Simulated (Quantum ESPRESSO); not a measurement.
# MgO (Periclase): functionals and potentials for phonons, part 2 of 7

Wanted: the same phonon run on MgO (Periclase) at several levels.

Quantum ESPRESSO 7.5; DFT LDA, scalar-relativistic, plane waves, PseudoDojo norm-conserving pseudopotentials.

So far. Step 2 (A first look): A gap of 4.7 eV opens on this mesh, so the crystal is taken as an insulator; the start stands at -6.5 GPa. Step 4 (Ground state): The cell stands at -0.064 GPa, close enough for phonons.

The database entry behind the starting cell differs from later determinations by our own check (about 0.1 % long), so it need not match the best structure at ambient conditions.

### 5. Linear response at Γ

At q = 0 one unit cell holds all displacements; symmetry groups them into irreducible representations that are solved one by one. The response to a field gives ε∞ and the Born charges, which polar modes need.

Contents of ph.in:

```
phonons
&inputph
   prefix = 'x'
   outdir = './tmp'
   fildyn = 'g.dyn'
   tr2_ph = 1.0d-18
   epsil = .true.
/
0.000000000000 0.000000000000 0.000000000000
```

Launch:

```console
$ OMP_NUM_THREADS=1 mpirun -n 4 ph.x -nk 4 -in ph.in > ph.out
```

What it wrote:

```text
[banners, grids, parts of the stress and lines that vanish by symmetry left out]
[banner, memory and clock lines left out]
Program PHONON v.7.5

     ./tmp/x.save/

     IMPORTANT: XC functional enforced from input :
     Exchange-correlation= PW
                           (   1   4   0   0   0   0   0)
     Any further DFT definition will be discarded
     Please, verify this is what you really want

     G-vector sticks info

     Reading collected, re-writing distributed wavefunctions in ./tmp/

     Number and degeneracy of irreps per q-point
       N         xq(1)         xq(2)         xq(3)   N irreps
       1   0.000000000   0.000000000   0.000000000       2
        3   3

     Calculation of q =    0.0000000   0.0000000   0.0000000

     phonons

     bravais-lattice index     =            2
     lattice parameter (alat)  =       7.8619  a.u.
     unit-cell volume          =     121.4838 (a.u.)^3
     number of atoms/cell      =            2
     number of atomic types    =            2
     kinetic-energy cut-off    =      84.0000  Ry
     charge density cut-off    =     336.0000  Ry
     convergence threshold     =      1.0E-18
     beta                      =       0.7000
     number of iterations used =            4
     Exchange-correlation= PW
                           (   1   4   0   0   0   0   0)

     celldm(1)=    7.86188  celldm(2)=    0.00000  celldm(3)=    0.00000
     celldm(4)=    0.00000  celldm(5)=    0.00000  celldm(6)=    0.00000

     crystal axes: (cart. coord. in units of alat)
               a(1) = ( -0.5000  0.0000  0.5000 )
               a(2) = (  0.0000  0.5000  0.5000 )
               a(3) = ( -0.5000  0.5000  0.0000 )

     reciprocal axes: (cart. coord. in units 2 pi/alat)
               b(1) = ( -1.0000 -1.0000  1.0000 )
               b(2) = (  1.0000  1.0000  1.0000 )
               b(3) = ( -1.0000  1.0000 -1.0000 )

     Atoms inside the unit cell:

     Cartesian axes

     site n.  atom      mass           positions (alat units)
        1  Mg     24.3050   tau(    1) = (    0.00000    0.00000    0.00000  )
        2  O      15.9990   tau(    2) = (   -0.50000    0.50000    0.50000  )

     Computing dynamical matrix for
                    q = (   0.0000000   0.0000000   0.0000000 )

     49 Sym.Ops. (with q -> -q+G )

     G cutoff =  526.0558  (  12627 G-vectors)     FFT grid: ( 36, 36, 36)
     number of k points=    72
                       cart. coord. in units 2pi/alat
        k(    1) = (   0.0000000   0.0000000   0.0000000), wk =   0.0011574
        k(    2) = (  -0.0833333   0.0833333  -0.0833333), wk =   0.0092593
        k(    3) = (  -0.1666667   0.1666667  -0.1666667), wk =   0.0092593
        [... further k-points left out ...]

     PseudoPot. # 1 for Mg read from file:
     ./pseudo/Mg.upf
     Pseudo is Norm-conserving, Zval = 10.0
     Using radial grid of 1510 points,  4 beta functions with:
                l(1) =   0
                l(2) =   0
                l(3) =   1
                l(4) =   1

     PseudoPot. # 2 for O  read from file:
     ./pseudo/O.upf
     Pseudo is Norm-conserving + core correction, Zval =  6.0
     Using radial grid of  926 points,  5 beta functions with:
                l(1) =   0
                l(2) =   0
                l(3) =   1
                l(4) =   1
                l(5) =   2

     Mode symmetry, O_h (m-3m)  point group:

     Electric field:
     Dielectric constant
     Born effective charges as d Force / d E

     Atomic displacements:
     There are    2 irreducible representations

     Representation     1      3 modes -  To be done

     Representation     2      3 modes -  To be done

     Alpha used in Ewald sum =   2.8000

     Electric Fields Calculation

      iter #   1   av.it.:   5.9
      thresh= 1.000E-02 alpha_mix =  0.700 |ddv_scf|^2 =  8.633E-09

      iter #   2   av.it.:  11.5
      thresh= 9.292E-06 alpha_mix =  0.700 |ddv_scf|^2 =  9.351E-11

      iter #   3   av.it.:  11.6
      thresh= 9.670E-07 alpha_mix =  0.700 |ddv_scf|^2 =  6.545E-12

      iter #   4   av.it.:  11.7
      thresh= 2.558E-07 alpha_mix =  0.700 |ddv_scf|^2 =  8.789E-14

      iter #   5   av.it.:  11.5
      thresh= 2.965E-08 alpha_mix =  0.700 |ddv_scf|^2 =  3.267E-16

      iter #   6   av.it.:  11.7
      thresh= 1.808E-09 alpha_mix =  0.700 |ddv_scf|^2 =  1.196E-18

      iter #   7   av.it.:  12.1
      thresh= 1.094E-10 alpha_mix =  0.700 |ddv_scf|^2 =  2.243E-20

     End of electric fields calculation

          Dielectric constant in cartesian axis

          (       3.171331095      -0.000000000      -0.000000000 )
          (      -0.000000000       3.171331095       0.000000000 )
          (      -0.000000000       0.000000000       3.171331095 )

          Effective charges (d Force / dE) in cartesian axis without acoustic sum rule applied (asr)

           atom    1  Mg    Mean Z*:        1.97186
      Ex  (        1.97186       -0.00000       -0.00000 )
      Ey  (       -0.00000        1.97186        0.00000 )
      Ez  (       -0.00000        0.00000        1.97186 )
           atom    2  O     Mean Z*:       -1.97159
      Ex  (       -1.97159        0.00000        0.00000 )
      Ey  (        0.00000       -1.97159       -0.00000 )
      Ez  (        0.00000       -0.00000       -1.97159 )

          Effective charges Sum: Mean:        0.00027
              0.00027        0.00000       -0.00000
              0.00000        0.00027        0.00000
             -0.00000        0.00000        0.00027

          Effective charges (d Force / dE) in cartesian axis with asr applied:
           atom    1  Mg    Mean Z*:        1.97173
      E*x (        1.97173       -0.00000       -0.00000 )
      E*y (       -0.00000        1.97173        0.00000 )
      E*z (       -0.00000        0.00000        1.97173 )
           atom    2  O     Mean Z*:       -1.97173
      E*x (       -1.97173        0.00000        0.00000 )
      E*y (        0.00000       -1.97173       -0.00000 )
      E*z (        0.00000       -0.00000       -1.97173 )

     Representation #   1 modes #   1   2   3

     Self-consistent Calculation

      iter #   1   av.it.:   7.0
      thresh= 1.000E-02 alpha_mix =  0.700 |ddv_scf|^2 =  1.123E-06

      iter #   2   av.it.:  11.8
      thresh= 1.060E-04 alpha_mix =  0.700 |ddv_scf|^2 =  5.876E-09

      iter #   3   av.it.:  11.9
      thresh= 7.665E-06 alpha_mix =  0.700 |ddv_scf|^2 =  1.341E-10

      iter #   4   av.it.:  11.8
      thresh= 1.158E-06 alpha_mix =  0.700 |ddv_scf|^2 =  1.064E-12

      iter #   5   av.it.:  12.0
      thresh= 1.032E-07 alpha_mix =  0.700 |ddv_scf|^2 =  8.516E-16

      iter #   6   av.it.:  12.2
      thresh= 2.918E-09 alpha_mix =  0.700 |ddv_scf|^2 =  2.095E-17

      iter #   7   av.it.:  12.4
      thresh= 4.577E-10 alpha_mix =  0.700 |ddv_scf|^2 =  9.018E-20

     End of self-consistent calculation

     Convergence has been achieved

     Representation #   2 modes #   4   5   6

     Self-consistent Calculation

      iter #   1   av.it.:   7.9
      thresh= 1.000E-02 alpha_mix =  0.700 |ddv_scf|^2 =  4.370E-06

      iter #   2   av.it.:  11.8
      thresh= 2.090E-04 alpha_mix =  0.700 |ddv_scf|^2 =  1.826E-08

      iter #   3   av.it.:  12.4
      thresh= 1.351E-05 alpha_mix =  0.700 |ddv_scf|^2 =  8.715E-11

      iter #   4   av.it.:  12.2
      thresh= 9.335E-07 alpha_mix =  0.700 |ddv_scf|^2 =  5.192E-12

      iter #   5   av.it.:  12.2
      thresh= 2.279E-07 alpha_mix =  0.700 |ddv_scf|^2 =  2.986E-14

      iter #   6   av.it.:  12.1
      thresh= 1.728E-08 alpha_mix =  0.700 |ddv_scf|^2 =  4.350E-17

      iter #   7   av.it.:  11.8
      thresh= 6.596E-10 alpha_mix =  0.700 |ddv_scf|^2 =  3.112E-18

      iter #   8   av.it.:  12.4
      thresh= 1.764E-10 alpha_mix =  0.700 |ddv_scf|^2 =  5.478E-21

     End of self-consistent calculation

     Convergence has been achieved

     Number of q in the star =    1
     List of q in the star:
          1   0.000000000   0.000000000   0.000000000

          Dielectric constant in cartesian axis

          (       3.171331095      -0.000000000      -0.000000000 )
          (      -0.000000000       3.171331095       0.000000000 )
          (      -0.000000000       0.000000000       3.171331095 )

          Effective charges (d Force / dE) in cartesian axis without acoustic sum rule applied (asr)

           atom    1  Mg    Mean Z*:        1.97186
      Ex  (        1.97186       -0.00000       -0.00000 )
      Ey  (       -0.00000        1.97186        0.00000 )
      Ez  (       -0.00000        0.00000        1.97186 )
           atom    2  O     Mean Z*:       -1.97159
      Ex  (       -1.97159        0.00000        0.00000 )
      Ey  (        0.00000       -1.97159       -0.00000 )
      Ez  (        0.00000       -0.00000       -1.97159 )

          Effective charges Sum: Mean:        0.00027
              0.00027        0.00000       -0.00000
              0.00000        0.00027        0.00000
             -0.00000        0.00000        0.00027

          Effective charges (d Force / dE) in cartesian axis with asr applied:
           atom    1  Mg    Mean Z*:        1.97173
      E*x (        1.97173       -0.00000       -0.00000 )
      E*y (       -0.00000        1.97173        0.00000 )
      E*z (       -0.00000        0.00000        1.97173 )
           atom    2  O     Mean Z*:       -1.97173
      E*x (       -1.97173        0.00000        0.00000 )
      E*y (        0.00000       -1.97173       -0.00000 )
      E*z (        0.00000       -0.00000       -1.97173 )

     Diagonalizing the dynamical matrix

     q = (    0.000000000   0.000000000   0.000000000 )

 **************************************************************************
     freq (    1) =       0.084185 [THz] =       2.808104 [cm-1]
     freq (    2) =       0.084185 [THz] =       2.808104 [cm-1]
     freq (    3) =       0.084185 [THz] =       2.808104 [cm-1]
     freq (    4) =      12.266595 [THz] =     409.169564 [cm-1]
     freq (    5) =      12.266595 [THz] =     409.169564 [cm-1]
     freq (    6) =      12.266595 [THz] =     409.169564 [cm-1]
 **************************************************************************

     Mode symmetry, O_h (m-3m)  point group:

     freq (   1-   3) =          2.8  [cm-1]   --> T_1u G_15  G_4- I
     freq (   4-   6) =        409.2  [cm-1]   --> T_1u G_15  G_4- I
```

It took 2.1 min on 4 MPI ranks of Arm Neoverse V1, shared host.

Numbers from this step:

- miss of the charge sum rule: 2.70e-4 e
- largest acoustic frequency at the zone centre before the sum rule: 2.81 cm⁻¹
- highest optical zone-centre mode (no LO-TO term): 409.2 cm⁻¹
- lowest optical zone-centre mode: 409.2 cm⁻¹
- mean high-frequency dielectric constant: 3.171
- largest Born charge in size (third of the trace): 1.972 e

Born charge (rows field, columns displacement), before the sum rule (e), principal values of the symmetric part by kind of site:

| atom | atoms with these values | low | middle | high | mean |
| --- | --- | --- | --- | --- | --- |
| Mg1 | 1 | 1.97 | 1.97 | 1.97 | 1.97 |
| O2 | 1 | -1.97 | -1.97 | -1.97 | -1.97 |

In full for O2:

```
-1.97  0.00  0.00
 0.00 -1.97  0.00
 0.00  0.00 -1.97
```

High-frequency dielectric tensor:

```
3.17 0.00 0.00
0.00 3.17 0.00
0.00 0.00 3.17
```

The acoustic modes at Γ come out as far as 2.8 cm⁻¹ from zero, where they should vanish, a small numerical error; the Born charges miss their sum rule by 2.7e-4 e, which is good.

### 6. Modes with the sum rule

A rigid shift of the crystal must cost nothing, but grids and finite bases break this; the acoustic sum rule is imposed before the matrix is diagonalised again. With Born charges the intensities follow, and the static dielectric tensor.

Contents of dynmat.in:

```
&input
   fildyn = 'g.dyn'
   asr = 'simple'
   fileig = 'dynmat.eig'
   lperm = .true.
/
```

Launch:

```console
$ dynmat.x -in dynmat.in > dynmat.out
```

What it wrote:

```text
[banner, memory and clock lines left out]
Program DYNMAT v.7.5

     Reading Dynamical Matrix from file g.dyn
     ...Force constants read
     ...epsilon and Z* read
     A direction for q was not specified:TO-LO splitting will be absent

     Polarizability (A^3 units)
     multiply by 0.580121 for Clausius-Mossotti correction
         3.110556   -0.000000   -0.000000
        -0.000000    3.110556    0.000000
        -0.000000    0.000000    3.110556

     IR activities are in (D/A)^2/amu units

# mode   [cm-1]    [THz]      IR
    1     -0.00   -0.0000    0.0000
    2     -0.00   -0.0000    0.0000
    3     -0.00   -0.0000    0.0000
    4    409.16   12.2664    9.2965
    5    409.16   12.2664    9.2965
    6    409.16   12.2664    9.2965

Electronic dielectric permittivity tensor (relative, adimensional)
         3.171331   -0.000000   -0.000000
        -0.000000    3.171331    0.000000
        -0.000000    0.000000    3.171331

 ... with zone-center polar mode contributions
         9.750351    0.000000    0.000000
         0.000000    9.750351    0.000000
         0.000000    0.000000    9.750351
```

Run time: 0.46 s. Hardware: 1 thread.

This step gave:

* mean static dielectric constant: 9.750

Unit eigenvectors of the mass-weighted matrix after the sum rule; no LO-TO term. Modes at Γ, with each element's share of the kinetic energy:

| mode | frequency (cm⁻¹) | symmetry | Mg % | O % |
| --- | --- | --- | --- | --- |
| 1 | 0.0 | acoustic | 60 | 40 |
| 2 | 0.0 | acoustic | 60 | 40 |
| 3 | 0.0 | acoustic | 60 | 40 |
| 4 | 409.2 | T1u | 40 | 60 |
| 5 | 409.2 | T1u | 40 | 60 |
| 6 | 409.2 | T1u | 40 | 60 |

Displacements in mode 5 (409.2 cm⁻¹), the largest set to 1:
```
Mg1  0.00  0.00 -0.66
O2   0.00  0.00  1.00
```

Degenerate modes summed, no LO-TO term. Infrared lines, with heights relative to the strongest:

| position (cm⁻¹) | lines merged | label | IR intensity, relative |
| --- | --- | --- | --- |
| 409 | 3 | T1u | 100 |

Static dielectric tensor (ions relaxed, fixed cell):

```
9.75 0.00 0.00
0.00 9.75 0.00
0.00 0.00 9.75
```

The rule moves no optical mode by more than 0.1 cm⁻¹.

### 7. The LO-TO splitting (1 0 0)

A longitudinal polar mode sets up a macroscopic field that stiffens it; the term hangs on the direction from which q goes to zero.

Contents of dynmat.in:

```
&input
   fildyn = 'g.dyn'
   asr = 'simple'
   fileig = 'dynmat.eig'
   q(1) = 1.0
   q(2) = 0.0
   q(3) = 0.0
/
```

Launch:

```console
$ dynmat.x -in dynmat.in > dynmat.out
```

What it wrote:

```text
[banner, memory and clock lines left out]
Program DYNMAT v.7.5

     Reading Dynamical Matrix from file g.dyn
     ...Force constants read
     ...epsilon and Z* read

     Polarizability (A^3 units)
     multiply by 0.580121 for Clausius-Mossotti correction
         3.110556   -0.000000   -0.000000
        -0.000000    3.110556    0.000000
        -0.000000    0.000000    3.110556

     IR activities are in (D/A)^2/amu units

# mode   [cm-1]    [THz]      IR
    1     -0.00   -0.0000    0.0000
    2     -0.00   -0.0000    0.0000
    3     -0.00   -0.0000    0.0000
    4    409.16   12.2664    9.2965
    5    409.16   12.2664    9.2965
    6    717.44   21.5083    9.2965
```

Run time: 0.45 s. Hardware: 1 thread.

This step gave:

```
highest mode moved by the LO-TO term : 717.4 cm⁻¹
```

Zone-centre frequencies as printed; negative means imaginary. Modes:

| mode | frequency (cm⁻¹) |
| --- | --- |
| 1 | 0 |
| 2 | 0 |
| 3 | 0 |
| 4 | 409.2 |
| 5 | 409.2 |
| 6 | 717.4 |

The field moves one mode, from 409 to 717 cm⁻¹; the others stay.

### 8. Relaxation, PBEsol, PseudoDojo NC

Each level has its own equilibrium cell, and frequencies belong to that cell.

The potential files change with the level, under the same file names as before.

This step: DFT PBEsol, scalar-relativistic, plane waves, PseudoDojo norm-conserving pseudopotentials (Quantum ESPRESSO 7.5).

Contents of relax.in:

```
&control
   calculation = 'vc-relax'
   prefix = 'x'
   outdir = './tmp'
   pseudo_dir = './pseudo'
   tprnfor = .true.
   tstress = .true.
   forc_conv_thr = 2.0d-05
   etot_conv_thr = 1.0d-07
   nstep = 40
/
&system
   ibrav = 2
   celldm(1) = 7.86187509
   nat = 2
   ntyp = 2
   ecutwfc = 101
   occupations = 'fixed'
   nbnd = 10
/
&electrons
   conv_thr = 1.0d-11
   mixing_beta = 0.7
   electron_maxstep = 100
/
&ions
/
&cell
   press_conv_thr = 0.2
/
ATOMIC_SPECIES
 Mg     24.3050  Mg.upf
 O      15.9990  O.upf
ATOMIC_POSITIONS crystal
 Mg     0.000000000   0.000000000   0.000000000
 O      0.500000000   0.500000000   0.500000000
K_POINTS automatic
 10 10 10 0 0 0
```

Launch:

```console
$ OMP_NUM_THREADS=1 mpirun -n 4 pw.x -nk 4 -in relax.in > relax.out
```

What it wrote:

```text
[banners, grids, parts of the stress and lines that vanish by symmetry left out]
[banner, memory and clock lines left out]
Program PWSCF v.7.5

[...]
kinetic-energy cutoff     =     101.0000  Ry
     charge density cutoff     =     404.0000  Ry
     scf convergence threshold =      1.0E-11
[...]
energy convergence thresh.=      1.0E-07
     force convergence thresh. =      2.0E-05
     press convergence thresh. =      2.0E-01
     Exchange-correlation= PBESOL
                           (   1   4  10   8   0   0   0)
[...]
48 Sym. Ops., with inversion, found
[...]
number of k points=    47
[...]
End of self-consistent calculation
[...]
highest occupied, lowest unoccupied level (ev):     8.4008   13.4339
!    total energy              =    -151.82321327 Ry
[...]
convergence has been achieved in   9 iterations
[...]
kinetic-energy cutoff     =     101.0000  Ry
     charge density cutoff     =     404.0000  Ry
     scf convergence threshold =      1.0E-13
[...]
press convergence thresh. =      2.0E-01
     Exchange-correlation= PBESOL
                           (   1   4  10   8   0   0   0)
[...]
48 Sym. Ops., with inversion, found
[...]
number of k points=    47
[...]
End of self-consistent calculation
[...]
highest occupied, lowest unoccupied level (ev):     7.9195   12.5710
!    total energy              =    -151.82424020 Ry
[...]
convergence has been achieved in  14 iterations
[...]
atom    1 type  1   force =    -0.00000000   -0.00000000    0.00000000
     atom    2 type  2   force =    -0.00000000   -0.00000000    0.00000000
     Total force =     0.000000     Total SCF correction =     0.000000
[...]
total   stress  (Ry/bohr**3)                   (kbar)     P=        0.04
[...]
XML data file, charge density, pseudopotentials, collected wavefunctions
```

Run time: 21 s. Hardware: 4 MPI ranks; 83 s of CPU time.

The steps of the relaxation:

| step | energy less that of the first step (eV) | largest force (eV/Å) | pressure (GPa) | volume (Å³) |
| --- | --- | --- | --- | --- |
| 1 | 0.0000 | 0.0000 | 6.55 | 18.00 |
| 2 | -0.0137 | 0.0000 | 0.83 | 18.61 |
| 3 | -0.0140 | 0.0000 | 0.05 | 18.70 |
| 4 | -0.0140 | 0.0000 | 0.00 | 18.71 |
| 5 | -0.0140 | 0.0000 | 0.00 | 18.71 |

| conventional cell, symmetrised | before | after | change |
| --- | --- | --- | --- |
| a (Å) | 4.160 | 4.214 | +1.3 % |
| b (Å) | 4.160 | 4.214 | +1.3 % |
| c (Å) | 4.160 | 4.214 | +1.3 % |
| volume (Å³/atom) | 9.00 | 9.35 | +3.9 % |

Final coordinates:

```cif
data_structure
_symmetry_space_group_name_H-M 'P 1'
_symmetry_Int_Tables_number 1
_cell_length_a 2.9797
_cell_length_b 2.9797
_cell_length_c 2.9797
_cell_angle_alpha 60.000
_cell_angle_beta 60.000
_cell_angle_gamma 60.000
_cell_volume 18.71
loop_
_atom_site_label
_atom_site_type_symbol
_atom_site_fract_x
_atom_site_fract_y
_atom_site_fract_z
_atom_site_occupancy
Mg1 Mg 0.00000 0.00000 0.00000 1
O2 O 0.50000 0.50000 0.50000 1
```

This step gave:

```
volume per atom   : 9.354 Å³
pressure          : 0.004 GPa
gap on the k-mesh : 4.651 eV
```

The volume changes by +3.9 % from the cell with which this run began.

### 9. Ground state, PBEsol, PseudoDojo NC

Contents of scf.in:

```
&control
   calculation = 'scf'
   prefix = 'x'
   outdir = './tmp'
   pseudo_dir = './pseudo'
   tprnfor = .true.
   tstress = .true.
/
&system
   ibrav = 2
   celldm(1) = 7.96322876
   nat = 2
   ntyp = 2
   ecutwfc = 84.0
   occupations = 'fixed'
   nbnd = 10
/
&electrons
   conv_thr = 1.0d-12
   mixing_beta = 0.7
   electron_maxstep = 100
/
ATOMIC_SPECIES
 Mg     24.3050  Mg.upf
 O      15.9990  O.upf
ATOMIC_POSITIONS crystal
 Mg     0.000000000   0.000000000   0.000000000
 O      0.500000000   0.500000000   0.500000000
K_POINTS automatic
 12 12 12 0 0 0
```

Launch:

```console
$ OMP_NUM_THREADS=1 mpirun -n 4 pw.x -nk 4 -in scf.in > scf.out
```

What it wrote:

```text
[banners, grids, parts of the stress and lines that vanish by symmetry left out]
[banner, memory and clock lines left out]
Program PWSCF v.7.5

[...]
kinetic-energy cutoff     =      84.0000  Ry
     charge density cutoff     =     336.0000  Ry
     scf convergence threshold =      1.0E-12
[...]
Exchange-correlation= PBESOL
                           (   1   4  10   8   0   0   0)
[...]
48 Sym. Ops., with inversion, found
[...]
number of k points=    72
[...]
End of self-consistent calculation
[...]
highest occupied, lowest unoccupied level (ev):     7.9196   12.5711
!    total energy              =    -151.82419104 Ry
[...]
convergence has been achieved in  12 iterations
[...]
atom    1 type  1   force =    -0.00000000   -0.00000000   -0.00000000
     atom    2 type  2   force =     0.00000000    0.00000000   -0.00000000
     Total force =     0.000000     Total SCF correction =     0.000000
[...]
total   stress  (Ry/bohr**3)                   (kbar)     P=       -0.52
[...]
XML data file, charge density, pseudopotentials, collected wavefunctions
```

Elapsed: 7.5 s, on 4 MPI ranks.

Read from the output:

```yaml
pressure: -0.05200 GPa
```

[end of part 2 of 7]

[Host names and launcher messages were left out of these logs when they were recorded.]

[Logs are printed without paths, hosts, clocks, repeated set-up lines and the standing remarks that a program may print on its own settings, such as how far it seeks lower states.]

[Hosts, paths, dates, database ids (printed as entryN), source tags and the programs' standing remarks are cut or masked in the printed files.]
